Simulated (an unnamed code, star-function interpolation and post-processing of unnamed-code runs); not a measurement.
# Electron density for the largest thermoelectric power factor of n-type BAs at 300 K and constant relaxation time

## Problem

Cubic boron arsenide conducts heat exceptionally well through its lattice. In active cooling, where a Peltier current drives heat from a hot part to a colder sink, this is an advantage, and the electronic quantity to be maximised is the power factor S²σ. It is small at low doping because σ is small, and small at high doping because the thermopower S falls.

Consider n-type BAs in the zincblende structure. Its gap is indirect, and the conduction minima are six equivalent ellipsoidal valleys on the lines from Γ to X. Masses and valley count are computed with PBE; the starting structure came from the Crystallography Open Database and was relaxed with the same functional. The relaxation time τ is taken as independent of energy and doping.

| quantity | symbol | value | unit | origin |
| --- | --- | --- | --- | --- |
| temperature | T | 300 | K | chosen condition |
| longitudinal mass of the conduction valley at the point 0.80 of the way from Γ to X | m_l | 1.09 | m₀ | computed [1] |
| transverse mass (twofold) of the conduction valley at the point 0.80 of the way from Γ to X | m_t | 0.216 | m₀ | computed [1] |
| number of equivalent valleys | g | 6 | – | computed [1] |
| relaxation time for the last step | τ | 10 | fs | chosen condition |
| non-parabolicity α of E(1 + αE) = ħ²k²/2m, from the computed band at two small steps from the extremum, mean over the light directions, conduction valley (context) | α | 0.35 | 1/eV | computed [1] |
| fundamental gap, indirect, from the Γ point to the point 0.80 of the way from Γ to X (context) | E_g | 1.20 | eV | computed [1] |
| measured gap of the crystal, as context (indirect gap from Tauc plot of optical absorption) | E_g^exp | 1.82 | eV | measured [2] |

[1] Computed: unnamed code, DFT PBE, scalar-relativistic, plane waves, PAW.

[2] Measured: "Photoluminescence mapping and time-domain thermo-photoluminescence for rapid imaging and measurement of thermal conductivity of boron arsenide" (2019, arXiv:1910.07149); 300 K; UV-visible absorption, indirect Tauc plot; three thin as-grown single crystals with the same absorption edge; Extrapolated from an indirect Tauc plot at room temperature; samples show defect-related sub-gap absorption tails; phonon and exciton energies not separated; not quite like for like: wide_or_extrapolated_fit.

Constants: h = 6.6261×10⁻³⁴ J s; k_B = 1.3806×10⁻²³ J/K; m_0 = 9.1094×10⁻³¹ kg; e = 1.6022×10⁻¹⁹ C.

(a) Derive S²σ/τ for parabolic valleys and separate the material's part from a universal function of the reduced Fermi level η = (μ − E_c)/k_BT, where E_c is the band edge.

(b) Find the η that maximises this function, and decide whether Boltzmann statistics would have sufficed.

(c) Find the electron density and the thermopower at the maximum.

(d) Find the largest S²σ/τ, and the power factor for the chosen τ.

(e) Compare with a full-band calculation and explain any significant difference.

## Solution

### (a) Transport in parabolic valleys

The start is the Boltzmann equation in the relaxation-time approximation. With E measured from the band edge, D(E) the density of states and f the Fermi function,

σ = e² ∫ Ξ (−∂f/∂E) dE

|S| = (1/eT) ∫ Ξ (E − E_F) (−∂f/∂E) dE / ∫ Ξ (−∂f/∂E) dE

Ξ(E) = τ D(E) ⟨v_x²⟩

where E_F = ηk_BT. Only the conduction band is kept. Both the computed and the measured gap are tens of k_BT, so holes play no part.

For parabolic ellipsoids D ∝ E^(1/2). Averaged over the six valleys, ⟨v_x²⟩ = 2E/(3m_c), with the harmonic mean mass m_c = 3/(1/m_l + 2/m_t). The density of states instead contains the geometric mean m_d = (m_l m_t²)^(1/3). Constant τ then gives Ξ ∝ E^(3/2), and integration by parts yields

n = N F_{1/2}(η), N = 2g(2π m_d k_BT/h²)^(3/2)

σ/τ = ne²/m_c

|S| = (k_B/e) [(5/2) F_{3/2}/F_{1/2} − η]

The charge cancels in the product:

S²σ/τ = (k_B² N/m_c) φ(η)

φ(η) = F_{1/2} [(5/2) F_{3/2}/F_{1/2} − η]²

At fixed temperature the material enters only through N/m_c ∝ g m_d^(3/2)/m_c. The best η is the same for every parabolic band with constant τ.

### (b) The universal maximum

The Fermi–Dirac integrals are evaluated by numerical quadrature.

The universal function φ(η) (normalised Fermi-Dirac integrals F_j(η) = [1/Γ(j+1)] ∫₀^∞ x^j dx/(1 + e^{x−η}) by numerical quadrature):

| η | F_{1/2} | F_{3/2} | φ |
| --- | --- | --- | --- |
| 0.50000 | 1.1173 | 1.3336 | 6.8935 |
| 1.5000 | 2.1449 | 2.9277 | 7.8453 |
| 2.3000 | 3.2816 | 5.0803 | 8.0919 |
| 2.5000 | 3.6070 | 5.7689 | 8.0986 |
| 2.7000 | 3.9479 | 6.5241 | 8.0883 |
| 3.5000 | 5.4580 | 10.271 | 7.9214 |

Finer rows place the maximum at η* = 2.47, where F_{1/2} = 3.56 and φ* = 8.10. A parabola through the three highest printed rows finds the same η* to about a hundredth.

With Boltzmann statistics both integrals become e^η and φ = e^η(5/2 − η)², which peaks at η = 1/2. There e^η already exceeds the true F_{1/2} by roughly a half, so the approximation has failed at its own maximum. The true optimum lies in the degenerate range.

### (c) Density and thermopower

The two masses are

m_d = (1.09 × 0.216²)^(1/3) m₀ = 0.370 m₀

m_c = 3/(1/1.09 + 2/0.216) m₀ = 0.295 m₀

For the free-electron mass, 2πm₀k_BT/h² = 5.399×10¹⁶ m⁻². With 10⁻⁶ m³/cm³,

N = 2 × 6 × 0.370^(3/2) × (5.399×10¹⁶)^(3/2) × 10⁻⁶ = 3.39×10¹⁹ cm⁻³

n* = N F_{1/2} = 3.39×10¹⁹ × 3.56 = 1.21×10²⁰ cm⁻³

Since the bracket in |S| equals (φ/F_{1/2})^(1/2),

|S*| = (k_B/e)(φ*/F_{1/2})^(1/2) = 8.617×10⁻⁵ V/K × (8.10/3.56)^(1/2) = 130 μV/K

### (d) Height of the maximum

With N = 3.39×10²⁵ m⁻³,

(S²σ/τ)* = k_B² N φ*/m_c

= (1.3806×10⁻²³)² × 3.39×10²⁵ × 8.10/(0.295 × 9.1094×10⁻³¹)

= 1.95×10¹¹ W/(m K² s)

The units follow from J/kg = m²/s². For τ = 10 fs = 10⁻¹⁴ s, and with 1 W/(m K²) = 10⁴ μW/(cm K²),

S²σ = 1.95×10¹¹ × 10⁻¹⁴ × 10⁴ = 19.5 μW/(cm K²)

This last value is proportional to a chosen τ and is not a prediction for a sample.

### (e) Test against the full bands

The reference solves the same transport problem, also at constant τ and in rigid bands, with the full PBE band structure interpolated from a 24 × 24 × 24 mesh onto 120 × 120 × 120 points.

S²σ/τ of the full bands against density (computed: star-function interpolation and post-processing of unnamed-code runs, DFT PBE, scalar-relativistic, plane waves, PAW):

| density (cm⁻³) | S²σ/τ (W/(m K² s)) |
| --- | --- |
| 1.00×10¹⁹ | 9.63×10¹⁰ |
| 3.00×10¹⁹ | 1.51×10¹¹ |
| 1.00×10²⁰ | 1.88×10¹¹ |
| 3.00×10²⁰ | 1.69×10¹¹ |
| 1.00×10²¹ | 1.31×10¹¹ |

Its maximum is the vertex of a parabola in ln(S²σ/τ) against log n through the three highest points.

| quantity | estimate | reference | unit | estimate less reference |
| --- | --- | --- | --- | --- |
| best density | 1.21×10²⁰ | 1.2×10²⁰ (a) | cm⁻³ | +1.0×10¹⁸ (+0.8 %) |
| largest S²σ/τ | 1.95×10¹¹ | 1.88×10¹¹ (a) | W/(m K² s) | +7.0×10⁹ (+3.7 %) |

(a) Full calculation: star-function interpolation and post-processing of unnamed-code runs, DFT PBE, scalar-relativistic, plane waves, PAW.

The densities agree within the precision of that vertex, some ten per cent. The height is better fixed, because the top is flat: the row at 1.00×10²⁰ cm⁻³ already has the vertex value. The estimate's small excess there is therefore worth explaining.

Non-parabolicity has the right sign. With E(1 + αE) = ħ²k²/2m, the density of states rises but the velocity falls, and

Ξ ∝ E^(3/2) (1 + αE)^(3/2)/(1 + 2αE) ≈ E^(3/2) (1 − αE/2)

The current is carried at about 4k_BT, or 0.1 eV, where the computed α = 0.35 eV⁻¹ lowers Ξ by about 2 %. The thermopower gives more weight to higher energies, so the loss in S²σ is somewhat larger. This argument accounts for a miss of a few per cent. The joining of neighbouring valleys at X matters little here: in the full calculation the barrier between them stands roughly a quarter of an eV above the band edge, well above the energies that carry most of the current.

The comparison tests the parabolic model, not PBE or the constant τ. The gap error of PBE does not carry over in proportion to these masses, which depend on the vertical band separations at the valley and not on the indirect gap itself. If all masses were 10 % larger, the height would rise by about 5 % and the best density by about 15 %.

## Use in doping an experiment

The result sets a doping target near 1.2×10²⁰ electrons per cm³. The full-band table shows how forgiving it is: at 3.00×10²⁰ cm⁻³ about a tenth of the maximum is lost, and at 3.00×10¹⁹ cm⁻³ about a fifth. An error of a factor of two in density is therefore tolerable, and the mass errors above do not matter for this purpose.

The scattering law matters more. If τ ∝ 1/D(E), as for acoustic phonons, the optimum moves to lower η; a fall of two units would cut the density to about a third. Ionised impurities, which scatter fast electrons less, push it the other way. A doping series should therefore span about a factor of three on either side of the target. Within the constant-τ model, a measured |S| well above 130 μV/K indicates too few carriers, and one well below it too many.

For zT the best density is usually lower, because electronic heat conduction grows with σ. In BAs the lattice carries most of the heat, so that shift should be small. The practical obstacle is reaching the target at all: as-grown crystals are usually p-type, and the model assumes that every counted electron is free in an unchanged band.

Measured cost of this study's runs, whether or not they are used above (unnamed code, PBE, BAs, 2 atoms, cutoff 420 eV), all on 2 threads of AMD EPYC 9R45 (Zen 5), shared host:

| run | k-mesh | dense mesh | runs | wall time |
| --- | --- | --- | --- | --- |
| cell relaxation | 10×10×10 | – | 2 | 1.6 to 1.8 s each |
| SCF, dense-mesh levels and bands, from a saved state | 10×10×10 | 24×24×24 | 1 | 2.2 s |
| SCF and states at listed k-points, from a saved state | 10×10×10 | – | 1 | 0.83 s |
| relaxation of atoms and states at listed k-points | 8×8×8 | – | 2 | 1.5 s each |
